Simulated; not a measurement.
# LuVO3: which magnetic order is lowest, part 2 of 2

A self-consistent run ends on one state, which hangs on the start. Several orders of LuVO3 are therefore started and their energies compared.

Plane-wave spin-polarised DFT; first run at PBEsol with U = 3.2 eV on V d; each input names its own settings.

So far, largest site moment (μB): step 2 (run 1 (ferro ++++)) 1.54; step 3 (run 2 (antiferro +−−+)) 1.50; step 4 (order 3, typed as antiferro q=(0,0,1/2) +−+−+−−+) 1.52; step 5 (run 4 (antiferro q=(1/2,0,0) +−+−+−+−)) 1.52.

## 6. Run 5 (antiferro q=(1/2,0,1/2) +−+−+−−+)

A self-consistent run from these starting moments shows which magnetic state they lead to.

The shells start from the occupation matrices of the lowest run so far, in the hope that the orders share one orbital state.

This order needs a doubled cell of 40 atoms.

This run holds the same structure in another cell (c 5.242 → 7.714 Å, β 90.0 → 42.8°).

input.yaml reads:

```yaml
crystal:
  lattice:
    - [11.317344, 0.0, 0.0]
    - [0.0, 7.593422, 0.0]
    - [5.658672, 0.0, 5.241979]
  atoms:
    - { symbol: Lu, position: [0.45289, 0.75, 0.022912] }
    - { symbol: Lu, position: [0.95289, 0.75, 0.022912] }
    - { symbol: Lu, position: [0.975802, 0.75, 0.477088] }
    - { symbol: Lu, position: [0.475802, 0.75, 0.477088] }
    - { symbol: Lu, position: [0.024198, 0.25, 0.522912] }
    - { symbol: Lu, position: [0.524198, 0.25, 0.522912] }
    - { symbol: Lu, position: [0.54711, 0.25, 0.977088] }
    - { symbol: Lu, position: [0.04711, 0.25, 0.977088] }
[... 28 atom lines left out ...]
    - { symbol: O, position: [0.002116, 0.06523, 0.809656] }
    - { symbol: O, position: [0.502116, 0.06523, 0.809656] }
    - { symbol: O, position: [0.8420765, 0.75, 0.87037] }
    - { symbol: O, position: [0.3420765, 0.75, 0.87037] }
magnetization:
  spin_polarized: true
kpoints:
  mp_grid: { grid: [3, 4, 6] }
hamiltonian:
  xc: pbesol
  hubbard:
    occupation_matrices:
      a4_more:
        matrix:
          - [0.5673, 0.2458, -0.136, -0.1551, 0.2065]
          - [0.2458, 0.4641, -0.0176, -0.1028, 0.1893]
          - [-0.136, -0.0176, 0.4648, 0.244, 0.2361]
          - [-0.1551, -0.1028, 0.244, 0.5352, 0.1581]
          - [0.2065, 0.1893, 0.2361, 0.1581, 0.6142]
      a4_less:
        matrix:
          - [0.1184, -0.0518, -0.0247, 0.03, -0.0091]
          - [-0.0518, 0.1684, 0.0204, 0.0032, -0.0343]
          - [-0.0247, 0.0204, 0.1205, -0.0504, -0.0026]
          - [0.03, 0.0032, -0.0504, 0.1545, -0.0211]
          - [-0.0091, -0.0343, -0.0026, -0.0211, 0.0951]
      a5_more:
        matrix:
          - [0.5673, 0.2458, 0.136, -0.1551, -0.2065]
          - [0.2458, 0.4641, 0.0176, -0.1028, -0.1893]
          - [0.136, 0.0176, 0.4648, -0.244, 0.2361]
          - [-0.1551, -0.1028, -0.244, 0.5352, -0.1581]
          - [-0.2065, -0.1893, 0.2361, -0.1581, 0.6142]
      a5_less:
        matrix:
          - [0.1184, -0.0518, 0.0247, 0.03, 0.0091]
          - [-0.0518, 0.1684, -0.0204, 0.0032, 0.0343]
          - [0.0247, -0.0204, 0.1205, 0.0504, -0.0026]
          - [0.03, 0.0032, 0.0504, 0.1545, 0.0211]
          - [0.0091, 0.0343, -0.0026, 0.0211, 0.0951]
      a6_more:
        matrix:
          - [0.5673, -0.2458, 0.136, -0.1551, 0.2065]
          - [-0.2458, 0.4641, -0.0176, 0.1028, -0.1893]
          - [0.136, -0.0176, 0.4648, -0.244, -0.2361]
          - [-0.1551, 0.1028, -0.244, 0.5352, 0.1581]
          - [0.2065, -0.1893, -0.2361, 0.1581, 0.6142]
      a6_less:
        matrix:
          - [0.1184, 0.0518, 0.0247, 0.03, -0.0091]
          - [0.0518, 0.1684, 0.0204, -0.0032, 0.0343]
          - [0.0247, 0.0204, 0.1205, 0.0504, 0.0026]
          - [0.03, -0.0032, 0.0504, 0.1545, -0.0211]
          - [-0.0091, 0.0343, 0.0026, -0.0211, 0.0951]
      a7_more:
        matrix:
          - [0.5673, -0.2458, -0.136, -0.1551, -0.2065]
          - [-0.2458, 0.4641, 0.0176, 0.1028, 0.1893]
          - [-0.136, 0.0176, 0.4648, 0.244, -0.2361]
          - [-0.1551, 0.1028, 0.244, 0.5352, -0.1581]
          - [-0.2065, 0.1893, -0.2361, -0.1581, 0.6142]
      a7_less:
        matrix:
          - [0.1184, 0.0518, -0.0247, 0.03, 0.0091]
          - [0.0518, 0.1684, -0.0204, -0.0032, -0.0343]
          - [-0.0247, -0.0204, 0.1205, -0.0504, 0.0026]
          - [0.03, -0.0032, -0.0504, 0.1545, 0.0211]
          - [0.0091, -0.0343, 0.0026, 0.0211, 0.0951]
    sites:
      - { site: 8, l: d, u_eff: 3.2, starting_ns: [{ spin: up, occupation_matrix: a4_more }, { spin: down, occupation_matrix: a4_less }] }
      - { site: 9, l: d, u_eff: 3.2, starting_ns: [{ spin: up, occupation_matrix: a4_less }, { spin: down, occupation_matrix: a4_more }] }
      - { site: 10, l: d, u_eff: 3.2, starting_ns: [{ spin: up, occupation_matrix: a5_more }, { spin: down, occupation_matrix: a5_less }] }
      - { site: 11, l: d, u_eff: 3.2, starting_ns: [{ spin: up, occupation_matrix: a5_less }, { spin: down, occupation_matrix: a5_more }] }
      - { site: 12, l: d, u_eff: 3.2, starting_ns: [{ spin: up, occupation_matrix: a6_more }, { spin: down, occupation_matrix: a6_less }] }
      - { site: 13, l: d, u_eff: 3.2, starting_ns: [{ spin: up, occupation_matrix: a6_less }, { spin: down, occupation_matrix: a6_more }] }
      - { site: 14, l: d, u_eff: 3.2, starting_ns: [{ spin: up, occupation_matrix: a7_less }, { spin: down, occupation_matrix: a7_more }] }
      - { site: 15, l: d, u_eff: 3.2, starting_ns: [{ spin: up, occupation_matrix: a7_more }, { spin: down, occupation_matrix: a7_less }] }
    projectors: ortho-atomic
scf:
  occupations: { method: fermi_dirac, width: 0.1 }
  lower_state_search: "off"
checkpoint:
  write: ground.run
  compress: false
  write_wavefunctions: false
  write_every: 100000
```

The run is started by

```bash
$ dft run input.yaml --threads 32 --pin off --max-ram 92160MiB --backend cuda --events-out ev --progress --plain --runs-dir out --max-vram 78GiB
```

Elapsed: 19 s, on 1 × NVIDIA GB200 with 32 threads of Arm Neoverse V2, shared host; peak memory 3 GiB.

The run ends antiferromagnetic, with moments up to 1.53 μB, 1.76 meV an atom above the first run in free energy.

## 7. Ranking

Lowest of the starts tried; no proof of the ground state. Ranking, by row:

```tsv
typed order	final state	order kept	energy over the lowest (meV an atom)	energy (meV a magnetic atom)	largest moment (μB)	net moment (μB a cell)	atoms
ferro ++++	ferromagnetic	yes	0	0	1.537	8	20
antiferro q=(1/2,0,0) +-+-+-+-	antiferromagnetic	yes	1.536	7.681	1.521	0	40
antiferro q=(1/2,0,1/2) +-+-+--+	antiferromagnetic	yes	1.759	8.797	1.527	0	40
antiferro q=(0,0,1/2) +-+-+--+	antiferromagnetic	yes	2.216	11.08	1.522	0	40
antiferro +--+	antiferromagnetic	yes	3.89	19.45	1.497	0	20
```

## 8. Do the couplings give these energies?

Couplings from a run on the lowest state (constrained moments), the nearest shells, then any above a tenth of the largest J:

```tsv
pair	distance (Å)	mean J (meV)	range within the shell (meV)
V–V	3.80	1.87	0
V–V	3.86	2.14	0
V–V	5.24	-0.0112	0
V–V	5.41	0.0622	0
V–V	5.66	-0.108	0
V–V	6.47	-0.00769	0
V–V	6.81	-0.00164	0
V–V	7.59	0.0405	0
```

With E = −Σ J e·e over ordered pairs, summed pair by pair out to 8.60 Å, the orders cost (meV a magnetic atom):

```tsv
typed order	self-consistent	from the couplings
ferro ++++	0.0	0.0
antiferro q=(1/2,0,0) +-+-+-+-	7.7	8.9
antiferro q=(1/2,0,1/2) +-+-+--+	8.8	12.3
antiferro q=(0,0,1/2) +-+-+--+	11.1	13.0
antiferro +--+	19.4	24.5
```

## 9. Results

```json
{
  "lowest state found": "ferromagnetic (typed ferro ++++)",
  "largest site moment in that state": "1.54 μB",
  "net moment a cell in that state": "8 μB",
  "next state": "antiferromagnetic, 7.68 meV a magnetic atom higher"
}
```

What this shows: Of the runs that finished, the ferromagnetic state from the start «ferro ++++» lies lowest, with moments up to 1.54 μB, 7.7 meV a magnetic atom below the next, an antiferromagnetic state. The moments on V change by no more than 3 % between the orders, so they keep their size. The couplings rank the orders as the self-consistent runs do; the largest miss is 5.03 meV, on an order at 19.4 meV.

**Limits.** Only 5 distinct end states were reached, which is no proof of the ground state: further patterns and wavevectors are not in the ranking. Computed site moments are spin alone, inside a sphere; measured ones hold the orbital part as well. The cell is a computed entry of a database, at its computed volume; whether it is the phase that this substance takes at low temperature was not checked, so the results belong to this structure alone.

Computed beside measured:

| quantity | measured | PBEsol with U = 3.2 eV on V d |
| --- | --- | --- |
| moment (V) (μB) | 1.2 | 1.54 (+28.1 %) |

Measured values from arxiv:1503.07081 (2015).

**Verdict.** The moment is off by +28.1 %. No cell relaxation is part of this session.

[Logs and program files are shortened in this print: banners, set-up blocks, solver, clock and traceback lines can be left out without a mark of their own.]

[Logs are printed without paths, hosts, clocks, repeated set-up lines and the standing remarks that a program may print on its own settings, such as how far it seeks lower states.]

[Hosts, paths, dates, database ids (printed as entryN), source tags and the programs' standing remarks are cut or masked in the printed files.]

[Where a cell is said to come from a database of computed structures, the database is the Materials Project.]
